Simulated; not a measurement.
# Ru_Al (0) in a 64-atom cell of AlH3 (R-3c), part 2 of 2

Wanted: the geometry of Ru_Al at charge 0 in AlH3 (R-3c), and the states that it brings. We take a cell of 64 host atoms with 1 Al taken out and 1 Ru put in.

Plane-wave PAW DFT, PBEsol; relaxation and single points of a defect supercell.

So far: The structure; Geometry, PBEsol.

## Step 2: Geometry, PBEsol (continued)

Level of this step: plane-wave PAW DFT, PBEsol; relaxation of all atoms of a defect supercell.

Step by step:

| step | energy less that of the first step (eV) | largest force component (eV/Å) |
| --- | --- | --- |
| 1 | 0.0000 | 1.8208 |
| 2 | -1.3294 | 0.5558 |
| 3 | -1.7658 | 0.4419 |
| 4 | -1.8462 | 1.4422 |
| 5 | -1.9883 | 0.2493 |
| 6 | -2.0297 | 0.2755 |
| 7 | -2.0561 | 0.0442 |
| 8 | -2.0600 | 0.0416 |
| 9 | -2.0623 | 0.0255 |
| 10 | -2.0635 | 0.0141 |
| 11 | -2.0639 | 0.0088 |

The atoms that moved most (Å, from the sites as typed, ahead of the random displacement, the mean shift of all atoms taken out):

| atom | dx | dy | dz | length |
| --- | --- | --- | --- | --- |
| Ru58 | -0.385 | -0.270 | 0.000 | 0.470 |
| H38 | -0.159 | -0.371 | 0.191 | 0.447 |
| H43 | -0.376 | -0.174 | -0.118 | 0.431 |
| H28 | 0.230 | -0.224 | 0.222 | 0.390 |
| H23 | 0.026 | -0.086 | -0.345 | 0.357 |
| H27 | 0.275 | 0.007 | -0.182 | 0.330 |
| H45 | -0.137 | 0.096 | -0.197 | 0.258 |
| H35 | -0.124 | -0.023 | 0.209 | 0.244 |

The largest force component ends at 0.0088 eV/Å, within the tolerance of 0.01 eV/Å. The energy fell by 2.06 eV, counted from the randomly displaced start.

Neighbours of Ru58 at the end:

```csv
atom,distance (Å)
H13,1.656
H43,1.668
H38,1.672
H28,1.674
H56,1.675
H23,1.682
H27,2.415
H14,2.521
```

## Step 3: Single point on the relaxed structure

Defect states can disperse in a cell of this size, so the energy is taken again at a 2×2×2 shifted mesh, on the relaxed structure. This run also reports how far each state near the gap is spread, and the spin density at the nuclei.

The sampling is now a 2×2×2 shifted mesh.

Contents of q0_M3.point/input.yaml:

```yaml
crystal:
  checkpoint: "../q0_M3.relax.run"
  host: checkpoint
basis:
  ecutwfc: 420
  xc_grid: 2
hamiltonian:
  xc: pbesol
kpoints:
  mp_grid: { grid: [2, 2, 2], shift: [0.5, 0.5, 0.5] }
magnetization:
  spin_polarized: true
  initial_magnetization: 3
  spin_locking: { lock_magnetization: hard }
scf:
  occupations: { method: fermi_dirac, width: 0.01 }
  max_iter: 100
output:
  forces: true
  eigenvalues: true
  charged_corrections:
    epsilon: [4.97, 4.97, 5.17]
    static_epsilon: [11.61, 11.61, 14.44]
    defect_position: [0.5, 0.5, 0.5]
  eigenstates: { localisation: true }
  populations: true
  efg: {}
checkpoint:
  read: "../q0_M3.relax.run"
  write: "../q0_M3.point.run"
  compress: false
  write_wavefunctions: false
  write_every: 100000
```

The run is started by

```console
$ dft run input.yaml --threads 2 --pin off --max-ram 3768MiB --backend cpu --events-out ev --progress --plain --runs-dir out
```

Numbers of over 12 decimals in the logs are rounded to 6 here.

The log of the run:

```text
[...]
crystal.checkpoint: the structure is that of <dir>, a `relax` run, at its step 11: its result, under pbesol at a charge of 0 e; 64 atoms read, 1 with a starting moment; crystal.structure_sha256 for this input is
Ru: output.efg is read without spin–orbit coupling, which moves field gradients at and beside such atoms by some per cent and up to a factor of two; PAW files take it under magnetization.noncollinear and magnetization.spin_orbit
[...]
Crystal: 64 atoms, lattice volume = 513.518 Å³
Basis set: ecut = 420 eV, 10017 PW (Γ), exchange–correlation on 128×128×128 points (8 copies of the dense FFT grid, shifted against one another)
Bands: 120, of which v1, the nominal top of the filled ones, is band 55 counted from 1 (54 counted from 0)
Symmetry: 1 space group operations
[...]
k-points: 4 of 8 (time reversal used)
[...]
Stability of the state it starts from, as read at its close in the collinear treatment: not read negative (Ritz values of 1 − χ₀K, real part plus size of imaginary part, from 1.0 to 1.2, by its mixing steps under no symmetry); [...]
Starting moments: Σ|m| = 3 μB on 1 of 64 sites; this step starts from the density that it was given
[...]
iter 1 solved again at ethr=7.47e-4 eV; its pass at ethr=3.10e-3 eV (dr2=8.15e-1 eV) is discarded
SCF iter   1: F=—  HF=-14431.884939 eV  |F-HF|=—  |Δ(HF+E_count)|=         —  Δρ=6.22e-3 (↑6.22e-3 ↓1.96e-3)  dr2=8.13e-1  dr2_m=3.81e-2  M=3.000 μB ∫|m|=3.026 μB  β_m=0.30  ethr=7.47e-4  ⟨swp⟩=5.5  Hψ=6473  notcnv=0
[...]
spin=Collinear: Kerker preconditioning applied to the charge; magnetization (m = ρ↑ − ρ↓) channel mixes plain (no charge-response kernel on spin).
SCF iter   2: F=—  HF=-14431.831169 eV  |F-HF|=—  |Δ(HF+E_count)|=   5.38e-2  Δρ=3.23e-3 (↑3.23e-3 ↓1.65e-3)  dr2=2.00e-1  dr2_m=1.81e-2  M=3.000 μB ∫|m|=3.027 μB  β_m=0.38  ethr=7.46e-4  ⟨swp⟩=1.9  Hψ=989  notcnv=0
[...]
SCF iter  10: F=-14431.798920 eV  HF=-14431.798920 eV  |F-HF|=9.95e-9  |Δ(HF+E_count)|=   1.44e-8  Δρ=6.37e-7 (↑6.37e-7 ↓6.28e-7)  dr2=1.62e-8  dr2_m=2.18e-10  M=3.000 μB ∫|m|=3.032 μB  ethr=9.17e-11  ⟨swp⟩=10.8  Hψ=5631  notcnv=0
SCF 1 converged in 10 iterations: F = -14431.798920 eV  dr2 = 1.62e-8
[...]
SCF converged after 10 iterations
[...]
Magnetization: 3.0000 μB (56.0000 up, 53.0000 down)
Absolute magnetization: 3.0318 μB (∫|ρ↑−ρ↓|, with the PAW one-centre terms)
[...]
Per-site moments (μB) at R_I (Å): [(0.00596213, 0.715142), (0.00722326, 0.703408), (0.00472965, 0.715356), [... 61 left out ...]
Free energy (F): -14431.798920 eV
[...]
Internal energy: -14431.795525 eV  (E = F + TS)
E sigma→0 (E₀):  -14431.797223 eV
Entropy (-TS):   -0.003394 eV (-0.053 meV/atom)
Fermi energy:    4.387781 (↑ 5.194350, ↓ 3.016148) eV
[...]
--- Forces (eV/Å), atoms counted from 1 ---
  atom   1  Al    -0.05548674    -0.02689424    -0.10960592
  atom   2  Al    -0.00958437     0.02210713    -0.01120339
  [... 6 atoms left out ...]
  atom   9  Al     0.12693538     0.26277350     0.24821798
  [... 3 atoms left out ...]
  atom  13  H      0.14456393    -0.07649066    -0.10699065
  atom  14  H      0.01141868    -0.05936249     0.01398479
  [... 8 atoms left out ...]
  atom  23  H     -0.02337543     0.11025509    -0.17150100
  [... 3 atoms left out ...]
  atom  27  H     -0.01364781    -0.05795771    -0.00333066
  atom  28  H      0.08573726    -0.09963997     0.13264249
  [... 9 atoms left out ...]
  atom  38  H      0.32406531     0.20618747    -0.17590544
  [... 4 atoms left out ...]
  atom  43  H      0.49024120     0.03894278     0.26451825
  [... 12 atoms left out ...]
  atom  56  H      0.06000550     0.20874085     0.08330743
  [... 1 atom left out ...]
  atom  58  Ru    -1.03229749    -0.38307276     0.00583791
  [... 6 atoms left out ...]
  max |Σ_I F_I| component: 3.25e-5 eV/Å
--- PAW observables at the nuclei: V_zz in 10²¹ V/m², potentials from the cell's mean, atoms counted from 1 ---
  [... 16 lines on atoms farther from the defect left out ...]
  atom   9  Al V_zz =    +0.576931   η = 0.8393   by run symmetry: allowed
            electrostatic potential = -1224.262834 V   contact ρ = 10040.808975 e/Å³   contact ρ_s (e/Å³): all electrons +1.107615, valence +1.118480
  [... 6 lines on atoms farther from the defect left out ...]
  atom  13  H  V_zz =    +1.071133   η = 0.4947   by run symmetry: allowed
[...]
atom  14  H  V_zz =    +0.918191   η = 0.2801   by run symmetry: allowed
[...]
atom  23  H  V_zz =    +1.391618   η = 0.1997   by run symmetry: allowed
[...]
atom  27  H  V_zz =    +0.775552   η = 0.3138   by run symmetry: allowed
[...]
atom  28  H  V_zz =    +0.937955   η = 0.5555   by run symmetry: allowed
[...]
atom  38  H  V_zz =    +1.174988   η = 0.0264   by run symmetry: allowed
[...]
atom  43  H  V_zz =    +1.246577   η = 0.1487   by run symmetry: allowed
[...]
atom  56  H  V_zz =    +1.397883   η = 0.0985   by run symmetry: allowed
[...]
atom  58  Ru V_zz =   -16.051121   η = 0.9211   by run symmetry: allowed
[...]
--- Band table (eV; the first three rows and the last of 8) ---
[...]
[... further k-points left out ...]
--- Löwdin populations: 64 sites ---
  site symbol       q [e]    m [muB]
     0     Al      2.3575     0.0327
     1     Al      2.3563     0.0456
  [... 6 atoms left out ...]
     8     Al      2.4256     0.0981
  [... 3 atoms left out ...]
    12      H      1.0726     0.0494
    13      H      1.1587     0.0448
  [... 8 atoms left out ...]
    22      H      1.1554     0.0470
  [... 3 atoms left out ...]
    26      H      1.1473     0.0467
    27      H      1.0994     0.0489
  [... 9 atoms left out ...]
    37      H      1.1075     0.0623
  [... 4 atoms left out ...]
    42      H      1.1083     0.0379
  [... 12 atoms left out ...]
    55      H      1.1250     0.0808
  [... 1 atom left out ...]
    57     Ru     15.6106     1.2523
  [... 6 atoms left out ...]
  spilling = 0.008145 (of n_electrons = 109.000000)
```

Elapsed: 73 s, on 2 threads of Arm Neoverse V2, shared host; peak memory 1.3 GiB; 2.3 min of CPU time.

Under PBEsol at a 2×2×2 shifted mesh the largest force component on this structure is 1.03 eV/Å, so it isn't at rest in these settings.

From eigenstates.tsv, first k-point; energies on the run's zero. The participation number counts the atoms that a state is spread over, of 64; bands count from 0.

```
spin  band  energy (eV)  occupation  participation  largest share on  share
down    47        1.321        1.00           38.4                H8   0.04
down    48        1.500        1.00           36.2               H32   0.07
down    49        1.557        1.00           25.2               H60   0.07
down    50        1.595        1.00           25.9               H45   0.09
down    51        1.631        1.00           34.1               H37   0.07
down    52        2.429        1.00            3.3              Ru58   0.54
down    53        3.645        0.00            5.6              Ru58   0.39
down    54        3.907        0.00            6.4              Ru58   0.36
down    55        5.104        0.00           45.9               Al2   0.05
down    56        5.492        0.00           32.4              Ru58   0.11
down    57        5.540        0.00           31.2              Ru58   0.13
  up    51        1.562        1.00           34.4               H37   0.06
  up    52        2.034        1.00            4.5              Ru58   0.46
  up    53        2.846        1.00            6.7              Ru58   0.34
  up    54        3.157        1.00            7.9              Ru58   0.30
  up    55        4.985        1.00           46.8              Al41   0.05
  up    56        5.199        0.38           22.7              Ru58   0.15
  up    57        5.259        0.00           23.8              Ru58   0.15
  up    58        5.668        0.00           54.8              Al57   0.04
  up    59        5.779        0.00           51.2              Ru58   0.06
  up    60        5.841        0.00           51.9              Ru58   0.06
  up    61        6.405        0.00           53.4               Al2   0.04
```

Löwdin populations of the atoms near the centre, and their excess over far atoms of the same element, which can also hold differences between inequivalent host sites (the log counts sites from 0):

```
atom  distance from the centre (Å)  electrons  excess
Ru58                          0.46     15.611       -
 H38                          1.30      1.107  -0.089
 H43                          1.37      1.108  -0.088
 H56                          1.54      1.125  -0.072
 H13                          1.61      1.073  -0.124
 H23                          1.92      1.155  -0.041
 H28                          1.93      1.099  -0.097
 H27                          2.77      1.147  -0.049
```

The largest moments in the atoms' spheres: Ru58 0.65, H27 0.05, H14 0.05, H56 0.04, H23 0.03, H38 0.03 μB.

Contact couplings A = (2/3) μ0 ge μB gN μN ρs / (2S h), for each element's most abundant magnetic isotope:

```
atom  isotope  distance from the centre (Å)  contact spin density (e/Å³)  A (MHz)
Al41     27Al                          3.20                         2.36    135.7
Al10     27Al                          4.30                         1.53     88.1
Al33     27Al                          3.29                         1.49     85.6
Al17     27Al                          3.27                         1.39     79.8
Al18     27Al                          4.33                         1.20     69.3
 Al9     27Al                          3.14                         1.11     63.8
Al49     27Al                          3.27                         1.08     62.5
 Al2     27Al                          6.30                        0.996     57.4
Al25     27Al                          3.19                        0.878     50.6
Al34     27Al                          4.34                        0.834     48.0
```

## Step 4: Results

```json
{
  "charge": "0",
  "total moment": "3.00 μB, locked in the input",
  "energy over the lowest state of this charge, uncorrected": "2.38 eV",
  "energy gained in the first finished relaxation of this state as set up": "2.06 eV, from the randomly displaced start",
  "largest displacement from the ideal sites": "0.47 Å",
  "neighbours of Ru58": "H 1.66, H 1.67, H 1.67, H 1.67, H 1.68, H 1.68 Å",
  "move of Ru58 off its site": "0.47 Å",
  "states at the filling edge": "filled in part"
}
```

**Reading.** At charge 0 the cell relaxes by 2.06 eV from its start (a figure that depends in part on that start) in its first finished relaxation; after the last one (PBEsol) atoms stand up to 0.47 Å from the ideal sites. Another run of this charge, with another spin or start, lies 2.38 eV lower under PBEsol at a 2×2×2 shifted mesh, so this is not the ground state. The energy fell by 2.064 eV from the randomly displaced start; against the sites as typed, Ru58 ends farthest off, by 0.47 Å, once the mean shift is taken out. Under PBEsol at a 2×2×2 shifted mesh, some levels at the filling edge are filled in part, under a smearing of 0.01 eV. Keep in mind: the images are only 8.7 Å apart; PBEsol makes the gap too small and tends to spread out bound carriers; spin–orbit coupling, which can matter with heavy atoms, is left out; force components of up to 1.03 eV/Å remain in a run at the final settings.

[Logs are printed without paths, hosts, clocks, repeated set-up lines and the standing remarks that a program may print on its own settings, such as how far it seeks lower states.]

[Hosts, paths, dates, database ids (printed as entryN), source tags and the programs' standing remarks are cut or masked in the printed files.]

[A defect's name tells the site on which it was built; relaxed atoms can leave that site.]

[For some hosts the program warned that the k-mesh of the response run may be too coarse for force constants and the static dielectric constant; such warnings are not shown here.]
